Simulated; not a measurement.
# Bilayer GaSe: surface electronic structure, part 2 of 3

Aim: the bands that angle-resolved photoemission would see on bilayer GaSe, and the vacuum level.

From the literature, measured:
- Band energy, valence band maximum against Fermi level, 2 tetralayers: -1.8 eV (ARPES, 60 eV photons; MBE grown on bilayer graphene; 300 K; relative to Fermi level, so depends on doping and band alignment with the graphene substrate). “Tunable Quasiparticle Band Gap in Few Layer GaSe/graphene Van der Waals Heterostructures”, 2017, arxiv:1707.01288.

DFT, PBE, plane-wave PAW, default files, scalar-relativistic (the session's first sound run).

So far, gap on the k-mesh (eV): step 2 (the crystal that the slab is cut from) 1.21.

## (4) Bands by layer

The main run: bands along the zone's path, each state's share in the top and middle regions, the DOS and the planar potential.

Input file input.yaml:

```yaml
crystal:
  lattice:
    - [3.742, 0.0, 0.0]
    - [-1.871, 3.240667061, 0.0]
    - [0.0, 0.0, 27.7352]
  atoms:
    - { symbol: Se, position: [0.3333333333, 0.6666666667, 0.7313116073] }
    - { symbol: Ga, position: [0.6666666667, 0.3333333333, 0.6882273272] }
    - { symbol: Ga, position: [0.6666666667, 0.3333333333, 0.600159636] }
    - { symbol: Se, position: [0.3333333333, 0.6666666667, 0.5571945805] }
    - { symbol: Se, position: [0.6666666667, 0.3333333333, 0.4428054195] }
    - { symbol: Ga, position: [0.3333333333, 0.6666666667, 0.399840364] }
    - { symbol: Ga, position: [0.3333333333, 0.6666666667, 0.3117726728] }
    - { symbol: Se, position: [0.6666666667, 0.3333333333, 0.2686883927] }
kpoints:
  mp_grid: { grid: [12, 12, 1] }
scf:
  occupations: { method: fermi_dirac, width: 0.02 }
  n_extra_bands: 12
hamiltonian:
  xc: pbe
  pseudopotentials: { kind: paw }
output:
  forces: true
  write_potential: true
  volumetric_format: []
  dos:
    projected: true
    de: 0.05
    e_range: [-30, 12]
    method: { smearing: { sigma: 0.12, scheme: gaussian } }
  eigenstates:
    kpoints:
      - [0.33333333, 0.33333333, 0.0]
      - [0.31666667, 0.31666667, 0.0]
      - [0.3, 0.3, 0.0]
      - [0.28333333, 0.28333333, 0.0]
      - [0.26666667, 0.26666667, 0.0]
      - [0.25, 0.25, 0.0]
      # [... 40 more points ...]
      - [0.36666667, 0.26666667, 0.0]
      - [0.35, 0.3, 0.0]
    e_range: [-8.0, 6.0]
    unfold:
      supercell_matrix: [[1, 0, 0], [0, 1, 0], [0, 0, 1]]
      layers:
        axis: 3
        edges: [0.124467, 0.355806, 0.412881, 0.587119, 0.644193, 0.875532]
```

Command:

```bash
$ dft run input.yaml --threads 4 --pin off --max-ram 14336MiB --backend cpu --events-out ev --progress --plain --runs-dir out
```

Elapsed: 18 s, on 4 threads of Arm Neoverse V2, shared host; peak memory 1.2 GiB; 69 s of CPU time.

This step gave:

| Quantity | Value |
| --- | --- |
| free energy | -37013.0372 eV |
| Fermi energy | 2.569 eV |
| gap on the k-mesh | 1.686 eV |
| share of occupied states in no projected shell | 0.003 of the occupied states in the window |
| ionisation potential, upper face | 5.493 eV |
| upper vacuum level less the lowest empty level (Kohn–Sham affinity) | 3.807 eV |
| ionisation potential, lower face | 5.493 eV |

A(k,E), total over k along the path and E. Zero: valence-band maximum.

Ten even steps from '0' (0.0 eV⁻¹) to '9' (11.8 eV⁻¹), each cell a mean:
```
111000012343333366643222334111
221111222124343210023544452222
001111102410000000000012100000
211235554221012231000000000112
112320000121211224421000024321
221000000001111000123433421122
000000000000100000000011100000
000000000000000000000000000000
000000000000000000000000000000
000000001111111110000000000000
000002221237974212210000000000
001220003555255553112200000000
343211243330002312444566444443
211114522200000221113444641122
112244222000000022111000034211
013542210011111001211112222210
343101002211111220011110001233
100000120000000001200000000001
000002100000000000120000000000
001220000000000000002100000000
221000121100000112100122222222
222222101112221111122200000122
```
Columns: k along the path (Å⁻¹) from 0 to 2.65; rows upwards: E (eV) from -6.84 to 5.09.

A(k,E), top over k along the path and E. Zero: valence-band maximum.

Ten even steps from '0' (0.01 eV⁻¹) to '9' (3.29 eV⁻¹), each cell a mean:
```
111000012333333356542111233111
221111222123332200023433442222
000111002310000000000011100000
111134443111012221000000000111
112210000111211123321000023211
211000000001110000123433420112
000000000000100000000011000000
000000000000000000000000000000
000000000000000000000000000000
000000001111111110000000000000
000002211136974211210000000000
001210003454145453112100000000
343110142320002312344455434443
211114422200000131112344542122
111243231000000013111000023111
013431100001111000111112211210
332000002211111220001000001233
100000120000000001200000000001
000002100000000000020000000000
001210000000000000002100000000
221000111100000011100122222222
222221100111211100112200000112
```
Columns: k along the path (Å⁻¹) from 0 to 2.65; rows upwards: E (eV) from -6.84 to 5.09.

A(k,E), middle over k along the path and E. Zero: valence-band maximum.

Ten even steps from '_' (0.01 eV⁻¹) to '@' (4.31 eV⁻¹), each cell a mean:
```
....____________..::..........::--====--..........::--__....
....________......__..::::::....______..::--------==........
________..______..--..______________________......__________
........::--------..::..__..::::::..____________________....
__........________..::..::::..::::::--::..________..::::..__
....__________________......________..::::--::::--::____....
________________________..__________________......__________
____________________________________________________________
____________________________________________________________
________________..................__________________________
__________::::......--##@@##==::....::..____________________
______....______--++++##==##****++--........________________
----::......::====----______----::--==++====++++==------::--
::..__....--++--..::__________::::....::--==++++**==....::::
......::====....--______________--..__..__________--==::....
__..--++==..::::______......______::..______........::::..__
------..__..____::::..........::::__........________..------
::..________..::__________________..::__________________..::
__________::..______________________..::____________________
____..::::______________________________::..________________
::::..____________________________________..::::::::::::::::
............____________....__________......__________......
```
Columns: k along the path (Å⁻¹) from 0 to 2.65; rows upwards: E (eV) from -6.84 to 5.09.

Peaks of A(k,E) at the labelled points: for each region the eleven nearest the zero at most, each over 6 % of that point's highest, and the highest may be left out; weight and spread sum the levels within three half widths or 0.3 eV, so near peaks share levels. Peaks of the spectral function, the first 40 of 96 rows:

```tsv
point	weight on	E (eV)	A (1/eV)	weight near the peak	rms spread of levels (eV)
K	total	-4.24	7.327	2	0.065
K	total	-4.12	7.507	3	0.174
K	total	-3.82	7.394	3	0.172
K	total	-3.7	7.317	2	0.063
K	total	-2.52	12.92	2	0
K	total	-1.98	13	2	0
K	total	-1.64	12.95	2	0
K	total	2.04	6.442	1	0
K	total	2.34	6.448	1	0
K	total	3.02	12.74	2	0
K	total	4.36	12.84	2	0
K	top	-4.24	1.212	0.437	0.061
K	top	-4.12	2.076	0.793	0.17
K	top	-3.82	2.447	0.856	0.165
K	top	-3.7	1.643	0.563	0.061
K	top	-2.52	2.49	0.382	0
K	top	-1.98	4.278	0.665	0
K	top	-1.64	2.977	0.456	0
K	top	2.04	1.406	0.217	0
K	top	2.34	1.766	0.276	0
K	top	3.02	3.149	0.494	0
K	top	4.36	3.271	0.509	0
K	middle	-4.24	3.609	0.81	0.062
K	middle	-4.12	2.334	1.048	0.165
K	middle	-3.82	2.015	0.974	0.175
K	middle	-3.7	3.129	0.692	0.06
K	middle	-2.52	4.718	0.734	0
K	middle	-1.98	2.287	0.341	0
K	middle	-1.64	4.331	0.675	0
K	middle	2.04	1.391	0.217	0
K	middle	2.34	0.994	0.151	0
K	middle	3.02	3.565	0.561	0
K	middle	4.36	2.407	0.373	0
Γ	total	-4.06	6.375	1	0
Γ	total	-3.5	6.415	1	0
Γ	total	-0.84	23.25	9	0.084
Γ	total	-0.76	22.93	9	0.084
Γ	total	-0.68	25.11	9	0.084
Γ	total	-0.06	6.481	1	0
Γ	total	1.68	6.414	1	0
```

The DOS has structure finer than the step of the table below, so its rows give means over 1 eV, whole bins alone (the curve runs from -16.6 to 5.39 eV). Peaks (eV: height): total -14.5: 87.9, 5.1: 10.6; Se 4p -5.9: 2.05, -3.6: 4.15, -2.0: 8.03, 3.0: 2.66; Ga 4p -3.6: 2.17, 2.5: 2.65, 4.4: 5.03, 5.1: 5.44; Se 4s -14.7: 2.23, -12.1: 6.59; Ga 4s -6.8: 3.14, -6.4: 2.53, -5.9: 1.44, 3.0: 2.60.

The DOS by E, zero at the valence-band maximum; means over each step; values in states/eV/cell:

```tsv
E (eV)	total	Se 4p	Ga 4p	Se 4s	Ga 4s	Ga 3d
-16	0	0	0	0	0	0
-15	18.9	0.0575	0.106	0.577	0.0334	18.1
-14	21.4	0.0500	0.0579	0.244	0.0781	20.9
-13	3.41	0.0559	0.541	2.13	0.350	0.328
-12	4.32	0.0280	0.634	3.07	0.128	0.454
-11	0	0	0	0	0	0
-10	0	0	0	0	0	0
-9	0	0	0	0	0	0
-8	0	0	0	0	0	0
-7	2.41	0.752	0.154	0.108	1.37	0.00984
-6	3.47	1.26	0.567	0.240	1.37	0.0103
-5	1.13	0.550	0.110	0.0983	0.357	0.00471
-4	3.15	1.83	0.780	0.147	0.361	0.0112
-3	4.79	3.20	1.32	0.0808	0.143	0.0209
-2	8.02	5.98	1.64	0.112	0.203	0.0378
-1	4.33	3.01	0.998	0.0441	0.201	0.0207
0	0.699	0.486	0.144	0.00824	0.0435	0.00272
1	0.00107	3.2e-4	1.3e-4	1.4e-4	4.3e-4	0
2	2.44	0.786	0.860	0.131	0.487	0.00662
3	5.39	1.86	1.44	0.208	1.58	0.00951
4	3.70	0.642	2.12	0.185	0.189	0.00512
```

Sums over each group's atoms; a table of it gives point samples, which can step over narrow peaks. Table of DOS of the group by E, zero at the valence-band maximum; 7 of 13 lines; values in states/eV:

```tsv
E (eV)	other layers: Se 4p	layer 1: Se 4p	other layers: Se 4s	other layers: Ga 4p	other layers: Ga 4s	layer 3: Ga 4p	layer 2: Ga 4p
-16	0	0	0	0	0	0	0
-15	0.00325	7.9e-4	0.0766	0.00606	0.00112	0.00388	0.00218
-14	0.00426	0.00150	0.0111	0.00327	0.00528	0.00182	0.00145
-13	0.0459	0.0142	1.56	0.278	0.180	0.142	0.135
-12	0.0135	0.00529	2.73	0.364	0.0421	0.160	0.204
-11	0	0	0	0	0	0	0
-10	0	0	0	0	0	0	0
-9	0	0	0	0	0	0	0
-8	0	0	0	0	0	0	0
-7	0.832	0.251	0.0446	0.0658	0.940	0.0326	0.0332
-6	1.18	0.407	0.0625	0.257	0.597	0.131	0.126
-5	0.330	0.108	0.0622	0.0422	0.139	0.0233	0.0189
-4	1.18	0.323	0.0969	0.261	0.193	0.144	0.117
-3	2.25	0.694	0.0439	0.616	0.0601	0.308	0.308
-2	5.57	1.98	0.106	0.941	0.105	0.480	0.461
-1	2.18	0.733	0.0318	0.457	0.0920	0.229	0.229
0	0.464	0.143	0.00991	0.0781	0.0249	0.0467	0.0313
1	0	0	0	0	0	0	0
2	0.447	0.146	0.0917	0.306	0.226	0.181	0.125
3	1.83	0.589	0.177	0.804	1.17	0.410	0.394
4	0.375	0.144	0.132	0.951	0.0628	0.502	0.448
5	1.32	0.441	0.186	2.55	0.200	1.28	1.27
```

Simulated valence spectra by photon energy, shown to 13 eV, since a deeper line would dwarf them at some energies; the 100 % can be that line's tail at the edge; this run's widths, added to any smearing of the DOS itself: Gaussian 0.45 eV, Lorentzian 0.05 eV plus 0.03 an eV of depth. The intensity by binding energy, zero at the valence-band maximum; values in % of the maximum within 13 eV:

```tsv
binding energy (eV)	21.2 eV	60 eV	1486.7 eV	5414.7 eV	9251.7 eV
-1	0.539	0.695	0.821	0.409	0.303
0	9.31	3.06	8.86	5.12	3.55
1	46.8	12.7	42.2	24.0	16.1
2	99.1	24.5	86.5	48.3	31.9
3	48.0	13.2	43.9	24.9	16.8
4	26.4	12.0	30.3	21.0	16.5
5	9.66	8.50	15.3	12.6	11.0
6	20.1	19.7	35.4	31.0	27.6
7	12.0	18.3	28.6	27.0	25.0
8	0.769	4.02	3.41	2.11	1.89
9	0.312	4.87	3.36	1.64	1.46
10	0.184	7.39	4.95	2.48	2.26
11	0.126	14.4	10.5	6.81	6.50
12	-	78.1	78.3	78.6	78.6
```

Maxima picked by a test of local sharpness, so broad peaks and shoulders can be missing; peaks within 0.45 eV of a curve's cut are left out. Valence peaks, by row:

```tsv
photon energy (eV)	binding energy (eV)	height (% of the maximum within 13 eV)	main shell	its share (%)
21.2	5.889	20.65	Se 4p	94.13
21.2	3.489	47.34	Se 4p	91.83
21.2	1.939	100	Se 4p	95.69
60	14.49	1275	Ga 3d	99.17
60	12.39	99.43	Se 4s	50.87
60	6.539	27.35	Ga 4s	61.58
60	3.539	14.96	Se 4p	51.72
60	1.939	24.6	Se 4p	71.99
1487	14.49	661.6	Ga 3d	97.63
1487	12.34	100	Se 4s	71.16
1487	6.489	43.79	Ga 4s	48.06
1487	3.539	46.94	Se 4p	73.29
1487	1.939	87.36	Se 4p	86.2
5415	14.49	85.81	Ga 3d	77.77
5415	12.29	100	Se 4s	93.26
5415	6.489	42.82	Ga 4s	60.72
5415	3.539	28.76	Se 4p	63.23
5415	1.939	48.78	Se 4p	81.41
9252	14.54	41.66	Ga 3d	52.36
9252	12.29	100	Se 4s	95.45
9252	6.489	39.92	Ga 4s	64.86
9252	3.589	20.81	Se 4p	52.74
9252	1.939	32.22	Se 4p	75.46
```

From the valence-band maximum. The planar mean, electrostatic potential by z:

```tsv
z (Å)	planar mean, electrostatic potential (eV)
0	5.49
1	5.49
2	5.49
3	5.49
4	5.49
5	5.46
6	4.89
7	-1.69
8	-6.02
9	-2.98
10	2.30
11	-4.15
12	-4.64
13	0.243
14	4.62
15	-1.75
16	-6.10
17	-2.99
18	2.28
19	-4.12
20	-4.61
21	0.319
22	5.22
23	5.48
24	5.49
25	5.49
26	5.49
27	5.49
```

Shapes are the site's partial DOS without matrix elements, which overweights lines from ligand s bands. Table of intensity by emission energy less the core level's binding energy, zero at the valence-band maximum; read off at these points; 7 of 10 lines; values in % of the unpolarised maximum:

```tsv
emission energy less the core level's binding energy (eV)	Se K-beta valence	Se K-beta valence, E along x	Se K-beta valence, E along y	Se K-beta valence, E along z	Se L3-N1	Ga K-beta valence	Ga K-beta valence, E along x
-16	1.94	1.94	1.94	1.95	9.01	6.06	6.21
-15	2.64	2.64	2.64	2.62	22.9	11.0	11.4
-14	3.17	3.24	3.24	3.02	38.8	18.6	18.8
-13	3.52	3.67	3.67	3.22	81.5	30.3	32.4
-12	3.87	4.07	4.07	3.48	86.9	29.8	34.4
-11	4.48	4.73	4.73	3.99	27.6	16.3	18.1
-10	5.83	6.25	6.25	5.00	10.7	10.4	10.3
-9	8.49	9.32	9.32	6.82	5.97	9.83	8.39
-8	14.0	15.9	15.9	10.2	4.80	13.5	9.69
-7	24.1	27.9	27.9	16.7	7.81	24.4	14.6
-6	33.9	38.5	38.5	24.5	9.43	35.2	20.7
-5	42.2	44.7	44.7	37.3	6.81	39.8	31.4
-4	61.2	59.4	59.4	64.7	6.92	65.8	62.4
-3	86.7	81.0	81.0	98.0	5.51	93.1	92.5
-2	99.8	90.7	90.7	118	5.15	99.4	94.8
-1	77.9	68.9	68.9	95.9	3.14	74.8	58.5
0	44.0	36.3	36.3	59.4	1.51	37.8	26.0
1	22.4	18.6	18.6	30.2	0.810	17.4	12.7
```

Shapes are the site's partial DOS without matrix elements, which overweights lines from ligand s bands. Emission peaks, by row:

```tsv
line	energy (eV)	height (%)
Se K-beta valence	-2.089	100
Se K-beta valence, E along x	-2.139	91.05
Se K-beta valence, E along y	-2.139	91.05
Se K-beta valence, E along z	-2.039	118.1
Se L3-N1	-12.39	100
Se L3-N1	-6.389	10.5
Ga K-beta valence	-12.49	33.12
Ga K-beta valence	-2.189	100
Ga K-beta valence, E along x	-12.39	37.22
Ga K-beta valence, E along x	-2.389	98.58
Ga K-beta valence, E along y	-12.39	37.22
Ga K-beta valence, E along y	-2.389	98.58
Ga K-beta valence, E along z	-12.89	26.4
Ga K-beta valence, E along z	-6.039	64.31
Ga K-beta valence, E along z	-1.489	115
Ga L3-N1	-12.94	17.43
Ga L3-N1	-6.539	100
```

The spectra weight each projected shell by its atomic cross section (Dirac–Hartree–Slater) and angular factor, for linear light with the analyser at 10° from the polarisation. Broadening, on top of any smearing of the DOS itself: a Gaussian of 0.45 eV and a Lorentzian of 0.05 eV plus 0.03 times the binding energy (full widths), Fermi edge at 20 K. Each atom is damped by exp[−depth/(λ cos θ)], θ = 30° from the normal, λ from the universal curve. Curves are cut 10 eV under the photon energy, above any shell that the free atom's threshold puts out of reach, or at the lower edge of the window: 11.1 eV at 21.2 eV, 16.6 eV at 60 eV, 16.6 eV at 1486.7 eV, 16.6 eV at 5414.7 eV and 16.6 eV at 9251.7 eV. Dipole terms alone, which is rough above 3 keV; no background, satellites or final-state effects.

Share of each shell in the spectrum's area (%), by photon energy:

```tsv
shell	21.2 eV	60 eV	1486.7 eV	5414.7 eV	9251.7 eV
Se 4s	0.0	6.1	12.0	41.7	54.2
Se 4p	94.5	2.8	16.9	23.7	18.5
Ga 4s	0.1	2.4	4.3	14.3	18.0
Ga 4p	5.4	0.2	2.1	2.5	1.9
Ga 3d	0.0	88.5	64.6	17.8	7.5
```

Cross sections used, in Mb an electron:

```tsv
shell	21.2 eV	60 eV	1486.7 eV	5414.7 eV	9251.7 eV
Se 4s	-	0.091	0.0011	8.1e-5	2.4e-5
Se 4p	2.0	0.044	6.9e-4	2.4e-5	4.9e-6
Ga 4s	0.0091	0.060	5.8e-4	4.1e-5	1.2e-5
Ga 4p	0.35	0.013	2.1e-4	6.6e-6	1.3e-6
Ga 3d	-	0.76	0.0015	1.1e-5	1.2e-6
```

Regions along c: top from 17.9 to 24.3 Å, middle from 11.5 to 16.3 Å.

States with weight above 0.08 nearest the zero at K of the zone, within the window kept, -7.1 to 5.1 eV (levels that the program groups as degenerate share a row):

```tsv
E (eV)	weight, total	weight, top	weight, middle
-4.25	1.00	0.14	0.53
-4.12	1.00	0.29	0.28
-3.83	1.00	0.36	0.24
-3.70	1.00	0.21	0.45
-2.52	2.00	0.38	0.73
-1.98	2.00	0.67	0.34
-1.64	2.00	0.46	0.68
2.03	1.00	0.22	0.22
2.35	1.00	0.28	0.15
3.02	2.00	0.49	0.56
```

States with weight above 0.08 nearest the zero at Γ of the zone, within the window kept, -7.1 to 5.1 eV (levels that the program groups as degenerate share a row):

```tsv
E (eV)	weight, total	weight, top	weight, middle
-0.86	2.00	0.14	1.47
-0.84	1.00	0.24	0.31
-0.77	2.00	0.57	0.72
-0.69	2.00	0.85	0.26
-0.64	2.00	0.43	0.99
-0.05	1.00	0.28	0.29
1.69	1.00	0.27	0.34
2.24	1.00	0.27	0.30
2.80	1.00	0.17	0.49
2.85	1.00	0.27	0.34
```

States with weight above 0.08 nearest the zero at M of the zone, within the window kept, -7.1 to 5.1 eV (levels that the program groups as degenerate share a row):

```tsv
E (eV)	weight, total	weight, top	weight, middle
-2.22	1.00	0.31	0.27
-2.11	1.00	0.30	0.30
-1.96	1.00	0.11	0.51
-1.95	1.00	0.39	0.20
-1.85	1.00	0.20	0.49
-1.80	1.00	0.34	0.14
-1.53	1.00	0.26	0.25
1.74	1.00	0.21	0.42
1.92	1.00	0.24	0.24
2.19	1.00	0.24	0.33
```

The largest force component on a free atom is 0.083 eV/Å. The relaxation held a dispersion term that this run leaves out, so the two needn't agree; the term doesn't enter the levels.

(Continued in part 3 of 3.)

[Logs are printed without paths, hosts, clocks, repeated set-up lines and the standing remarks that a program may print on its own settings, such as how far it seeks lower states.]

[Hosts, paths, dates, database ids (printed as entryN), source tags and the programs' standing remarks are cut or masked in the printed files.]

[Maps of the electrostatic potential energy from the program leave out the sawtooth potential of an applied field or a dipole correction, so their vacuum need not be flat; work functions include it.]
